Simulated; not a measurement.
# Bands, cutoff and cost in G0W0 for SnPHO3 (Cc)

How do accuracy and time trade against each other in G0W0 on SnPHO3 (Cc)?

Method: G0W0 on PBE, plane waves, PAW; PAW set soft_1.

Report form: the programs' logs are mostly left out.

### 1. Starting point

Symmetry: Cc, No. 9, monoclinic system. Conventional cell: a = 7.076 Å, b = 12.347 Å, c = 4.682 Å, α = 90.00°, β = 120.93°, γ = 90.00°. Nearest to Sn lie 3 O at 2.17 to 2.24 Å. Nearest to H lie 1 P at 1.41 Å. Nearest to P lie 1 H at 1.41 Å and 3 O at 1.54 to 1.55 Å. Nearest to O lie 1 P at 1.54 Å and 1 Sn at 2.24 Å. Nearest to O lie 1 P at 1.54 Å and 1 Sn at 2.17 Å. Nearest to O lie 1 P at 1.55 Å and 1 Sn at 2.19 Å. Farther neighbours and most contacts between anions are not listed.

Geometry: measured cell, ions relaxed with PBE. The runs that relaxed it are not among those shown.

### 2. 132 empty bands, screening to 48 eV

Now the one-shot GW correction: screening in the RPA, then the self-energy of the levels asked for. This step takes PAW set soft_1 files.

input.yaml reads:

```yaml
crystal:
  lattice:
    - [3.53785, -6.1734, 0.0]
    - [3.53785, 6.1734, 0.0]
    - [-2.4064519505, 0.0, 4.0161146174]
  atoms:
    - { symbol: Sn, position: [0.0346348397, 0.7576168482, 0.9413116492] }
    - { symbol: Sn, position: [0.7576168482, 0.0346348397, 0.4413116492] }
    - { symbol: H, position: [0.4125363365, 0.3019608886, 0.896928282] }
    - { symbol: H, position: [0.3019608886, 0.4125363365, 0.396928282] }
    - { symbol: P, position: [0.6386177545, 0.3656956079, 0.108934328] }
    - { symbol: P, position: [0.3656956079, 0.6386177545, 0.608934328] }
    - { symbol: O, position: [0.762687513, 0.6070401173, 0.4190579079] }
    - { symbol: O, position: [0.6070401173, 0.762687513, 0.9190579079] }
    - { symbol: O, position: [0.5656347291, 0.1431609431, 0.173991049] }
    - { symbol: O, position: [0.1431609431, 0.5656347291, 0.673991049] }
    - { symbol: O, position: [0.7922713772, 0.3988630448, 0.916646784] }
    - { symbol: O, position: [0.3988630448, 0.7922713772, 0.416646784] }
kpoints:
  mp_grid: { grid: [2, 2, 4] }
hamiltonian:
  xc: pbe
  pseudopotentials: { kind: paw, paw: { folder: soft_1 } }
scf:
  occupations: { method: fixed }
gw:
  n_empty_bands: 132
  ecut_chi: 48
  qp_bands: [v4, c4]
  qp_kpoints: band_edges
  screening: { model: contour_deformation }
```

Started as:

```bash
> dft run input.yaml --threads 2 --pin off --max-ram 92160MiB --backend cuda --events-out ev --progress --plain --runs-dir out --devices 1 --max-vram 13GiB
```

Elapsed: 8.6 s, on 1 × NVIDIA H100 80GB HBM3 (shared by 6 runs) with 2 threads of AMD EPYC 7R13 (Zen 3), shared host; peak memory 1.2 GiB; 8.2 s of CPU time.

Numbers from this step:

```
bands summed                                 : 170
RPA ε∞ on this mesh (eigenvalues)            : 3.307, 3.436, 3.479
plane waves in the screening matrix          : 131
q-points in the mesh                         : 16
G0W0 gap on the mesh                         : 5.059 eV
k of the valence top                         : 0, 0, 0
k of the conduction bottom                   : 0, 0, -0.5
starting gap on the mesh                     : 3.596 eV
Z at the valence top                         : 0.7967
Z at the conduction bottom                   : 0.8222
least direct G0W0 gap on the computed points : 5.304 eV
```

The gap on the mesh goes from 3.60 eV to 5.06 eV, a correction of +1.46 eV. Between the two edge states, bare exchange in place of the xc potential would open the gap by 6.96 eV, and correlation takes back 5.50 eV.

### 3. 374 empty bands, screening to 96 eV

Bands and screening cutoff are moved together, since each hides the error of the other.

input.yaml: that of step 2 with these lines changed.

```diff
@@ -26,4 +26,4 @@
 gw:
-  n_empty_bands: 132
-  ecut_chi: 48
+  n_empty_bands: 374
+  ecut_chi: 96
   qp_bands: [v4, c4]
```

The job ended after 18 s (1 × NVIDIA H100 80GB HBM3 (shared by 6 runs) with 2 threads; peak memory 1.5 GiB; 22 s of CPU time).

Numbers from this step:

```yaml
bands_summed: 412
rpa_eps_infinity_on_this_mesh_eigenvalues: 3.290, 3.411, 3.461
plane_waves_in_the_screening_matrix: 371
q_points_in_the_mesh: 16
g0w0_gap_on_the_mesh: 5.179 eV
k_of_the_valence_top: 0, 0, 0
k_of_the_conduction_bottom: 0, 0, -0.5
starting_gap_on_the_mesh: 3.596 eV
z_at_the_valence_top: 0.7911
z_at_the_conduction_bottom: 0.8194
least_direct_g0w0_gap_on_the_computed_points: 5.427 eV
```

Against the run with 2×2×4 mesh, 132 empty bands, screening to 48 eV, PAW set soft_1 files, the gap moves by +0.12 eV.

### 4. 806 empty bands, screening to 160 eV

input.yaml: that of step 3 with these lines changed.

```diff
@@ -26,4 +26,4 @@
 gw:
-  n_empty_bands: 374
-  ecut_chi: 96
+  n_empty_bands: 806
+  ecut_chi: 160.0
   qp_bands: [v4, c4]
```

It took 31 s on 1 × NVIDIA H100 80GB HBM3 (shared by 6 runs) with 2 threads; peak memory 2.3 GiB.

This step gave:

```yaml
bands_summed: 844
rpa_eps_infinity_on_this_mesh_eigenvalues: 3.268, 3.390, 3.436
plane_waves_in_the_screening_matrix: 825
g0w0_gap_on_the_mesh: 5.296 eV
k_of_the_valence_top: 0, 0, 0
k_of_the_conduction_bottom: 0, 0, -0.5
starting_gap_on_the_mesh: 3.596 eV
least_direct_g0w0_gap_on_the_computed_points: 5.549 eV
```

Against the run with 2×2×4 mesh, 374 empty bands, screening to 96 eV, PAW set soft_1 files, the gap moves by +0.12 eV.

### 5. Changing the k mesh: 2×2×2 mesh, 374 empty bands, screening to 96 eV, PAW set soft_1 files

A second mesh at equal bands and cutoff isolates the sampling error. Bands and cutoff differ from the step before, so it is read against an earlier run that matches them.

input.yaml: that of step 4 with these lines changed.

```diff
@@ -19,3 +19,3 @@
 kpoints:
-  mp_grid: { grid: [2, 2, 4] }
+  mp_grid: { grid: [2, 2, 2] }
 hamiltonian:
@@ -26,4 +26,4 @@
 gw:
-  n_empty_bands: 806
-  ecut_chi: 160.0
+  n_empty_bands: 374
+  ecut_chi: 96
   qp_bands: [v4, c4]
```

Wall time 16 s (1 × NVIDIA H100 80GB HBM3 (shared by 6 runs) with 2 threads); peak memory 1.3 GiB; 18 s of CPU time.

Numbers from this step:

* bands summed: 412
* RPA ε∞ on this mesh (eigenvalues): 3.284, 3.419, 3.457
* plane waves in the screening matrix: 371
* G0W0 gap on the mesh: 5.180 eV
* k of the valence top: 0, 0, 0
* k of the conduction bottom: 0, 0, -0.5
* starting gap on the mesh: 3.596 eV
* least direct G0W0 gap on the computed points: 5.426 eV

Against the run with 2×2×4 mesh, 374 empty bands, screening to 96 eV, PAW set soft_1 files, the gap moves by +0.001 eV.

### 6. Changing the frequency model: 2×2×4 mesh, 374 empty bands, screening to 96 eV, plasmon pole, PAW set soft_1 files

A plasmon pole stands in for the full frequency dependence of the screening; this run shows what that costs in accuracy.

input.yaml: that of step 5 with these lines changed.

```diff
@@ -19,3 +19,3 @@
 kpoints:
-  mp_grid: { grid: [2, 2, 2] }
+  mp_grid: { grid: [2, 2, 4] }
 hamiltonian:
@@ -30,2 +30,2 @@
   qp_kpoints: band_edges
-  screening: { model: contour_deformation }
+  screening: { model: godby_needs }
```

Run time: 41 s. Hardware: 1 × NVIDIA H100 80GB HBM3 (shared by 6 runs) with 2 threads; peak memory 1.7 GiB.

This step gave:

```yaml
bands_summed: 412
plasmon_pole_fit_frequency: 24.44 eV
rpa_eps_infinity_on_this_mesh_eigenvalues: 3.290, 3.411, 3.461
plane_waves_in_the_screening_matrix: 371
g0w0_gap_on_the_mesh: 5.190 eV
k_of_the_valence_top: 0, 0, 0
k_of_the_conduction_bottom: 0, 0, -0.5
starting_gap_on_the_mesh: 3.596 eV
least_direct_g0w0_gap_on_the_computed_points: 5.438 eV
```

Against the run with 2×2×4 mesh, 374 empty bands, screening to 96 eV, PAW set soft_1 files, the gap moves by +0.012 eV.

### 7. Changing the files: 2×2×4 mesh, 374 empty bands, screening to 96 eV, hard PAW files

Other atomic data (hard PAW) test the pseudisation: the cutoff goes from 420 to 930 eV and the valence electrons from 76 to 92, which opens shells that were frozen.

This step: G0W0 on PBE, plane waves, PAW.

input.yaml: that of step 6 with these lines changed.

```diff
@@ -22,3 +22,3 @@
   xc: pbe
-  pseudopotentials: { kind: paw, paw: { folder: soft_1 } }
+  pseudopotentials: { kind: paw, source: dft }
 scf:
@@ -30,2 +30,2 @@
   qp_kpoints: band_edges
-  screening: { model: godby_needs }
+  screening: { model: contour_deformation }
```

Run time: 58 s. Hardware: 1 × NVIDIA H100 80GB HBM3 (shared by 6 runs) with 2 threads; peak memory 2.2 GiB.

This step gave:

```yaml
bands_summed: 420
rpa_eps_infinity_on_this_mesh_eigenvalues: 3.290, 3.412, 3.461
plane_waves_in_the_screening_matrix: 371
g0w0_gap_on_the_mesh: 5.177 eV
k_of_the_valence_top: 0, 0, 0
k_of_the_conduction_bottom: 0, 0, -0.5
starting_gap_on_the_mesh: 3.595 eV
least_direct_g0w0_gap_on_the_computed_points: 5.426 eV
```

Against the run with 2×2×4 mesh, 374 empty bands, screening to 96 eV, PAW set soft_1 files, the gap moves by −0.002 eV.

### 8. Side by side

Times are wall times on 1 × NVIDIA H100 80GB HBM3 (shared by 6 runs) with 2 threads of AMD EPYC 7R13 (Zen 3), shared host, good to a factor of about two.

| mesh | files | frequency | bands summed | cutoff (eV) | start (eV) | G0W0 (eV) | time | host memory (GiB) |
| --- | --- | --- | --- | --- | --- | --- | --- | --- |
| 2×2×4 | PAW set soft_1 | contour deformation | 170 | 48 | 3.596 | 5.059 | 8.6 s | 1.2 |
| 2×2×4 | PAW set soft_1 | contour deformation | 412 | 96 | 3.596 | 5.179 | 18 s | 1.5 |
| 2×2×4 | PAW set soft_1 | contour deformation | 844 | 160 | 3.596 | 5.296 | 31 s | 2.3 |
| 2×2×2 | PAW set soft_1 | contour deformation | 412 | 96 | 3.596 | 5.180 | 16 s | 1.3 |
| 2×2×4 | PAW set soft_1 | plasmon pole | 412 | 96 | 3.596 | 5.190 | 41 s | 1.7 |
| 2×2×4 | hard PAW | contour deformation | 420 | 96 | 3.595 | 5.177 | 58 s | 2.2 |

How the two edges are built up, in eV (the quasiparticle level is the starting level plus Σx plus Σc less Vxc):

| run | edge | start | Σx | Σc | Vxc | Z | QP |
| --- | --- | --- | --- | --- | --- | --- | --- |
| 170 bands | valence top | 4.55 | -20.51 | 2.40 | -17.56 | 0.80 | 4.00 |
| 170 bands | conduction bottom | 8.15 | -7.68 | -3.10 | -11.69 | 0.82 | 9.06 |
| 412 bands | valence top | 4.55 | -20.51 | 2.06 | -17.56 | 0.79 | 3.66 |
| 412 bands | conduction bottom | 8.15 | -7.68 | -3.32 | -11.69 | 0.82 | 8.84 |
| 844 bands | valence top | 4.55 | -20.51 | 1.82 | -17.56 | 0.79 | 3.43 |
| 844 bands | conduction bottom | 8.15 | -7.68 | -3.44 | -11.69 | 0.82 | 8.72 |

### 9. What came out

- 170 bands, 48 eV: 5.059 eV
- 412 bands, 96 eV: 5.179 eV
- 844 bands, 160 eV: 5.296 eV
- estimated limit in bands and cutoff: 5.41 eV
- mesh and start: 2×2×4, PBE

**Reading.** A line in one over the bands through the two highest rungs gives 5.41 eV, +0.11 eV from the top rung; the pair below gives 5.26 eV, so the estimate is still climbing. The rungs stand 0.35 eV (170 bands), 0.23 eV (412 bands) and 0.11 eV (844 bands) from it. From 170 to 844 bands the gap moves by +0.24 eV while the time grows 3.6-fold. Σc changes by −0.58 eV at the valence top and −0.34 eV at the conduction bottom, so the levels themselves move more than the gap between them. On the 2×2×2 mesh in place of 2×2×4 the gap differs by +0.001 eV, of which −0.0004 eV is already in the start. The plasmon-pole model gives +0.01 eV against contour deformation, 1 % of the correction, and saved no time in this program. Hard PAW files move the gap by −0.002 eV at equal bands and cutoff, −0.001 eV of it in the start. The 2×2×4 mesh is coarse for this cell (its supercell is 14 Å along the shortest edge). The RPA ε∞ on it, from the PBE start, is 3.27, 3.39 and 3.44; such meshes misread the long-range screening, most where the gap is narrow. The many-body steps are scalar-relativistic: spin-orbit coupling is not in them.

[Paths, hosts, dates, memory and timing lines, banners, echoed tables and standing remarks are left out of the program output.]

[Logs are printed without paths, hosts, clocks, repeated set-up lines and the standing remarks that a program may print on its own settings, such as how far it seeks lower states.]

[Runs of the session that timed out or met a known fault of the program may be left out.]

[Cells called generated may have been cut or substituted from an entry of the Crystallography Open Database or the Materials Project.]

[Hosts, paths, dates, database ids (printed as entryN), source tags and the programs' standing remarks are cut or masked in the printed files.]
